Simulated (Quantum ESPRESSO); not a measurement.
# Band extrema and thermoelectric coefficients of CaSe

Aim: where do the bands of CaSe have their extrema, how heavy are electrons and holes, and what Seebeck coefficient follows?

Main program and level: Quantum ESPRESSO 7.5; DFT PBE, scalar-relativistic, plane waves, PseudoDojo norm-conserving pseudopotentials, table sr-pbe-0.4.1-standard.

The database entry behind the starting cell differs from later determinations by our own check (0.1 to 0.3 % short, probably kX units), so it need not match the best structure at ambient conditions.

### 1. Starting point

It takes space group Fm-3m (No. 225, cubic). Conventional cell: a = 5.912 Å, b = 5.912 Å, c = 5.912 Å, α = 90.00°, β = 90.00°, γ = 90.00°. Nearest to Ca lie 6 Se at 2.96 Å. Se has 6 Ca at 2.96 Å nearest. Farther neighbours and most contacts between anions are not listed.

### 2. A first look on a coarse mesh

A coarse mesh with broad smearing shows cheaply whether there is a gap and how far the cell is from rest. The later settings follow from it.

probe.in

```
&control
   calculation = 'scf'
   prefix = 'x'
   outdir = './tmp'
   pseudo_dir = './pseudo'
   tprnfor = .true.
   tstress = .true.
   verbosity = 'high'
/
&system
   ibrav = 0
   nat = 2
   ntyp = 2
   ecutwfc = 86.0
   occupations = 'smearing'
   smearing = 'gaussian'
   degauss = 0.01
/
&electrons
   conv_thr = 1.0d-07
   mixing_beta = 0.7
   electron_maxstep = 100
/
ATOMIC_SPECIES
 Ca     40.0780  Ca.upf
 Se     78.9710  Se.upf
CELL_PARAMETERS angstrom
     0.000000000    2.956000000    2.956000000
     2.956000000    0.000000000    2.956000000
     2.956000000    2.956000000    0.000000000
ATOMIC_POSITIONS crystal
 Ca     0.000000000   0.000000000   0.000000000
 Se     0.500000000   0.500000000   0.500000000
K_POINTS automatic
 6 6 6 0 0 0
```

Launch:

```console
$ OMP_NUM_THREADS=1 mpirun -n 8 pw.x -nk 8 -in probe.in > probe.out
```

The log of the run:

```text
Program PWSCF v.7.5

     This program is part of the open-source Quantum ESPRESSO suite
     for quantum simulation of materials; please cite
         "P. Giannozzi et al., J. Phys.:Condens. Matter 21 395502 (2009);
         "P. Giannozzi et al., J. Phys.:Condens. Matter 29 465901 (2017);
         "P. Giannozzi et al., J. Chem. Phys. 152 154105 (2020);
     in publications or presentations arising from this work. More details at

     Message from routine setup:
     using ibrav=0 with symmetry is DISCOURAGED, use correct ibrav instead

     G-vector sticks info
     --------------------
     sticks:   dense  smooth     PW     G-vecs:    dense   smooth      PW
     Sum        1483    1483    433                37461    37461    5817

     Using Slab Decomposition

     bravais-lattice index     =            0
     lattice parameter (alat)  =       7.8998  a.u.
     unit-cell volume          =     348.6100 (a.u.)^3
     number of atoms/cell      =            2
     number of atomic types    =            2
     number of electrons       =        26.00
     number of Kohn-Sham states=           17
     kinetic-energy cutoff     =      86.0000  Ry
     charge density cutoff     =     344.0000  Ry
     scf convergence threshold =      1.0E-07
     mixing beta               =       0.7000
     number of iterations used =            8  plain     mixing
     Exchange-correlation= PBE
                           (   1   4   3   4   0   0   0)

     celldm(1)=   7.899840  celldm(2)=   0.000000  celldm(3)=   0.000000
     celldm(4)=   0.000000  celldm(5)=   0.000000  celldm(6)=   0.000000

     crystal axes: (cart. coord. in units of alat)
               a(1) = (   0.000000   0.707107   0.707107 )
               a(2) = (   0.707107   0.000000   0.707107 )
               a(3) = (   0.707107   0.707107   0.000000 )

     reciprocal axes: (cart. coord. in units 2 pi/alat)
               b(1) = ( -0.707107  0.707107  0.707107 )
               b(2) = (  0.707107 -0.707107  0.707107 )
               b(3) = (  0.707107  0.707107 -0.707107 )

     PseudoPot. # 1 for Ca read from file:
     ./pseudo/Ca.upf
     Pseudo is Norm-conserving + core correction, Zval = 10.0
     Using radial grid of 1766 points,  6 beta functions with:
                l(1) =   0
                l(2) =   0
                l(3) =   1
                l(4) =   1
                l(5) =   2
                l(6) =   2

     PseudoPot. # 2 for Se read from file:
     ./pseudo/Se.upf
     Pseudo is Norm-conserving + core correction, Zval = 16.0
     Using radial grid of 1214 points,  6 beta functions with:
                l(1) =   0
                l(2) =   0
                l(3) =   1
                l(4) =   1
                l(5) =   2
                l(6) =   2

     atomic species   valence    mass     pseudopotential
     Ca               10.00    40.07800     Ca( 1.00)
     Se               16.00    78.97100     Se( 1.00)

     48 Sym. Ops., with inversion, found

                                    s                        frac. trans.

      isym =  1     identity

 cryst.   s( 1) = (     1          0          0      )
                  (     0          1          0      )
                  (     0          0          1      )

 cart.    s( 1) = (  1.0000000 -0.0000000  0.0000000 )
                  ( -0.0000000  1.0000000  0.0000000 )
                  ( -0.0000000  0.0000000  1.0000000 )

      isym =  2     180 deg rotation - cart. axis [0,0,1]

 cryst.   s( 2) = (     0          1         -1      )
                  (     1          0         -1      )
                  (     0          0         -1      )

 cart.    s( 2) = ( -1.0000000  0.0000000  0.0000000 )
                  (  0.0000000 -1.0000000  0.0000000 )
                  (  0.0000000 -0.0000000  1.0000000 )

      isym =  3     180 deg rotation - cart. axis [0,1,0]

 cryst.   s( 3) = (     0         -1          1      )
                  (     0         -1          0      )
                  (     1         -1          0      )

 cart.    s( 3) = ( -1.0000000 -0.0000000 -0.0000000 )
                  (  0.0000000  1.0000000 -0.0000000 )
                  (  0.0000000  0.0000000 -1.0000000 )

      isym =  4     180 deg rotation - cart. axis [1,0,0]

 cryst.   s( 4) = (    -1          0          0      )
                  (    -1          0          1      )
                  (    -1          1          0      )

 cart.    s( 4) = (  1.0000000  0.0000000 -0.0000000 )
                  ( -0.0000000 -1.0000000 -0.0000000 )
                  ( -0.0000000 -0.0000000 -1.0000000 )

      isym =  5     180 deg rotation - cart. axis [1,1,0]

 cryst.   s( 5) = (    -1          0          1      )
[...]
cart.    s( 5) = ( -0.0000000  1.0000000 -0.0000000 )
[...]
isym =  6     180 deg rotation - cart. axis [1,-1,0]

 cryst.   s( 6) = (     0         -1          0      )
[...]
cart.    s( 6) = (  0.0000000 -1.0000000 -0.0000000 )
[...]
isym =  7      90 deg rotation - cart. axis [0,0,-1]

 cryst.   s( 7) = (     0          1          0      )
[...]
cart.    s( 7) = (  0.0000000  1.0000000  0.0000000 )
[...]
isym =  8      90 deg rotation - cart. axis [0,0,1]

 cryst.   s( 8) = (     1          0         -1      )
[...]
cart.    s( 8) = ( -0.0000000 -1.0000000  0.0000000 )
[...]
isym =  9     180 deg rotation - cart. axis [1,0,1]

 cryst.   s( 9) = (    -1          1          0      )
[...]
cart.    s( 9) = (  0.0000000  0.0000000  1.0000000 )
[...]
isym = 10     180 deg rotation - cart. axis [-1,0,1]

 cryst.   s(10) = (     0          0         -1      )
[...]
cart.    s(10) = ( -0.0000000  0.0000000 -1.0000000 )
[...]
isym = 11      90 deg rotation - cart. axis [0,1,0]

 cryst.   s(11) = (     0          0          1      )
[...]
cart.    s(11) = ( -0.0000000 -0.0000000  1.0000000 )
[...]
isym = 12      90 deg rotation - cart. axis [0,-1,0]

 cryst.   s(12) = (     1         -1          0      )
[...]
cart.    s(12) = (  0.0000000 -0.0000000 -1.0000000 )
[...]
isym = 13     180 deg rotation - cart. axis [0,1,1]

 cryst.   s(13) = (     1          0          0      )
[...]
cart.    s(13) = ( -1.0000000  0.0000000 -0.0000000 )
[...]
1.0000   1.0000   1.0000   1.0000   1.0000   0.0000   0.0000   0.0000
     0.0000

          k = 0.2357 0.2357-0.2357 (  4693 PWs)   bands (ev):

   -38.5197 -38.5197 -38.5118 -38.5117 -38.5117 -32.3560 -13.4323 -13.3516
   -13.3516  -3.8844   4.7355   6.4514   6.4514  11.3636  12.3003  12.3004
    13.5158

     occupation numbers
     1.0000   1.0000   1.0000   1.0000   1.0000   1.0000   1.0000   1.0000
     1.0000   1.0000   1.0000   1.0000   1.0000   0.0000   0.0000   0.0000
     0.0000

          k =-0.3536-0.3536 0.3536 (  4664 PWs)   bands (ev):

   -38.5197 -38.5197 -38.5117 -38.5117 -38.5117 -32.3543 -13.4603 -13.3535
   -13.3535  -3.6946   4.1332   6.2196   6.2196  11.9384  12.8950  12.9204
    12.9204

     occupation numbers
     1.0000   1.0000   1.0000   1.0000   1.0000   1.0000   1.0000   1.0000
     1.0000   1.0000   1.0000   1.0000   1.0000   0.0000   0.0000   0.0000
     0.0000

          k = 0.2357 0.0000-0.0000 (  4705 PWs)   bands (ev):

[...]
12.0201

     occupation numbers
[...]
0.0000

          k = 0.3536 0.1179-0.1179 (  4690 PWs)   bands (ev):

[...]
12.9549

     occupation numbers
[...]
0.0000

          k =-0.2357-0.4714 0.4714 (  4694 PWs)   bands (ev):

[...]
13.2440

     occupation numbers
[...]
0.0000

          k =-0.1179-0.3536 0.3536 (  4693 PWs)   bands (ev):

[...]
13.1015

     occupation numbers
[...]
0.0000

          k = 0.0000-0.2357 0.2357 (  4711 PWs)   bands (ev):

[...]
occupation numbers
[...]
k = 0.4714 0.0000-0.0000 (  4696 PWs)   bands (ev):

[...]
occupation numbers
[...]
k =-0.1179-0.5893 0.5893 (  4696 PWs)   bands (ev):

[...]
occupation numbers
[...]
k =-0.0000-0.4714 0.4714 (  4694 PWs)   bands (ev):

[...]
occupation numbers
[...]
k =-0.7071 0.0000 0.0000 (  4720 PWs)   bands (ev):

[...]
13.4401

     occupation numbers
[...]
0.0000

          k =-0.2357-0.4714 0.7071 (  4687 PWs)   bands (ev):

[...]
13.1230

     occupation numbers
[...]
0.0000

          k =-0.1179-0.3536 0.5893 (  4694 PWs)   bands (ev):

   -38.5199 -38.5197 -38.5117 -38.5117 -38.5116 -32.3524 -13.4253 -13.3912
   -13.3700  -3.7150   4.8916   5.6024   6.0802  11.8554  11.9355  13.1516
    13.3158

     occupation numbers
     1.0000   1.0000   1.0000   1.0000   1.0000   1.0000   1.0000   1.0000
     1.0000   1.0000   1.0000   1.0000   1.0000   0.0000   0.0000   0.0000
     0.0000

          k =-0.7071 0.2357 0.0000 (  4686 PWs)   bands (ev):

   -38.5199 -38.5197 -38.5118 -38.5117 -38.5116 -32.3518 -13.4160 -13.3914
   -13.3839  -3.7446   5.1318   5.8369   5.9060  10.7364  12.6010  12.7651
    13.2220

     occupation numbers
     1.0000   1.0000   1.0000   1.0000   1.0000   1.0000   1.0000   1.0000
     1.0000   1.0000   1.0000   1.0000   1.0000   0.0000   0.0000   0.0000
     0.0000

     the Fermi energy is     8.0318 ev

!    total energy              =    -320.19522640 Ry
     estimated scf accuracy    <       0.00000007 Ry
     smearing contrib. (-TS)   =      -0.00000000 Ry
     internal energy E=F+TS    =    -320.19522640 Ry

     The total energy is F=E-TS. E is the sum of the following terms:
     one-electron contribution =    -170.39730476 Ry
     hartree contribution      =      90.75603685 Ry
     xc contribution           =     -63.24330397 Ry
     ewald contribution        =    -177.31065453 Ry

     convergence has been achieved in   6 iterations

     Forces acting on atoms (cartesian axes, Ry/au):

     atom    1 type  1   force =     0.00000000    0.00000000   -0.00000000
     atom    2 type  2   force =     0.00000000    0.00000000   -0.00000000
     The non-local contrib.  to forces
     atom    1 type  1   force =    -0.00000000    0.00000000   -0.00000000
     atom    2 type  2   force =     0.00000000    0.00000000   -0.00000000
     The ionic contribution  to forces
     atom    1 type  1   force =    -0.00000000   -0.00000000   -0.00000000
     atom    2 type  2   force =    -0.00000000    0.00000000   -0.00000000
     The local contribution  to forces
     atom    1 type  1   force =     0.00000000   -0.00000000    0.00000000
     atom    2 type  2   force =     0.00000000    0.00000000    0.00000000
     The core correction contribution to forces
     atom    1 type  1   force =     0.00000000   -0.00000000    0.00000000
     atom    2 type  2   force =     0.00000000   -0.00000000    0.00000000
     The Hubbard contrib.    to forces
     atom    1 type  1   force =     0.00000000    0.00000000    0.00000000
     atom    2 type  2   force =     0.00000000    0.00000000    0.00000000
     The SCF correction term to forces
     atom    1 type  1   force =    -0.00000000   -0.00000000   -0.00000000
     atom    2 type  2   force =    -0.00000000   -0.00000000   -0.00000000

     Total force =     0.000000     Total SCF correction =     0.000000

     Computing stress (Cartesian axis) and pressure

          total   stress  (Ry/bohr**3)                   (kbar)     P=       11.16
   0.00007589  -0.00000000  -0.00000000           11.16       -0.00       -0.00
  -0.00000000   0.00007589  -0.00000000           -0.00       11.16       -0.00
  -0.00000000  -0.00000000   0.00007589           -0.00       -0.00       11.16

     kinetic stress (kbar)  51583.86     -0.00     -0.00
                               -0.00  51583.86      0.00
                               -0.00     -0.00  51583.86

     local   stress (kbar)  -6494.82      0.00      0.00
                                0.00  -6494.82      0.00
                                0.00      0.00  -6494.82

     nonloc. stress (kbar) -26219.37     -0.00      0.00
                               -0.00 -26219.37      0.00
                                0.00      0.00 -26219.37

     hartree stress (kbar)  12765.62      0.00      0.00
                                0.00  12765.62      0.00
                                0.00      0.00  12765.62

     exc-cor stress (kbar)   6064.36     -0.00      0.00
                               -0.00   6064.36      0.00
                                0.00      0.00   6064.36

     corecor stress (kbar) -12748.21      0.00     -0.00
                                0.00 -12748.21     -0.00
                               -0.00     -0.00 -12748.21

     ewald   stress (kbar) -24940.28     -0.00      0.00
                               -0.00 -24940.28      0.00
                                0.00      0.00 -24940.28

     hubbard stress (kbar)      0.00      0.00      0.00
                                0.00      0.00      0.00
                                0.00      0.00      0.00

     DFT-D   stress (kbar)      0.00      0.00      0.00
[...]
XDM     stress (kbar)      0.00      0.00      0.00
[...]
dft-nl  stress (kbar)      0.00      0.00      0.00
                                0.00      0.00      0.00
                                0.00      0.00      0.00

     TS-vdW  stress (kbar)      0.00      0.00      0.00
                                0.00      0.00      0.00
                                0.00      0.00      0.00

     MDB     stress (kbar)      0.00      0.00      0.00
                                0.00      0.00      0.00
                                0.00      0.00      0.00

     3D-RISM stress (kbar)      0.00      0.00      0.00
                                0.00      0.00      0.00
                                0.00      0.00      0.00

     Writing all to output data dir ./tmp/x.save/ :
     XML data file, charge density, pseudopotentials, collected wavefunctions

   JOB DONE.
```

Elapsed: 6.2 s, on 8 MPI ranks of Arm Neoverse N1, shared host; peak memory 0.08 GiB.

This step gave:

| Property | Result |
| --- | --- |
| free energy | -4356.4780 eV |
| energy per atom | -2178.2390 eV |
| volume per atom | 25.83 Å³ |
| pressure | 1.116 GPa |
| gap on the ground-state mesh | 2.030 eV |

The cell starts compressed (1.1 GPa), and the mesh shows a gap of 2.03 eV.

(Continued in part 2 of 4.)

[Launcher and loader lines and one remark on files are left out of these logs.]

[Logs are printed without paths, hosts, clocks, repeated set-up lines and the standing remarks that a program may print on its own settings, such as how far it seeks lower states.]

[Hosts, paths, dates, database ids (printed as entryN), source tags and the programs' standing remarks are cut or masked in the printed files.]
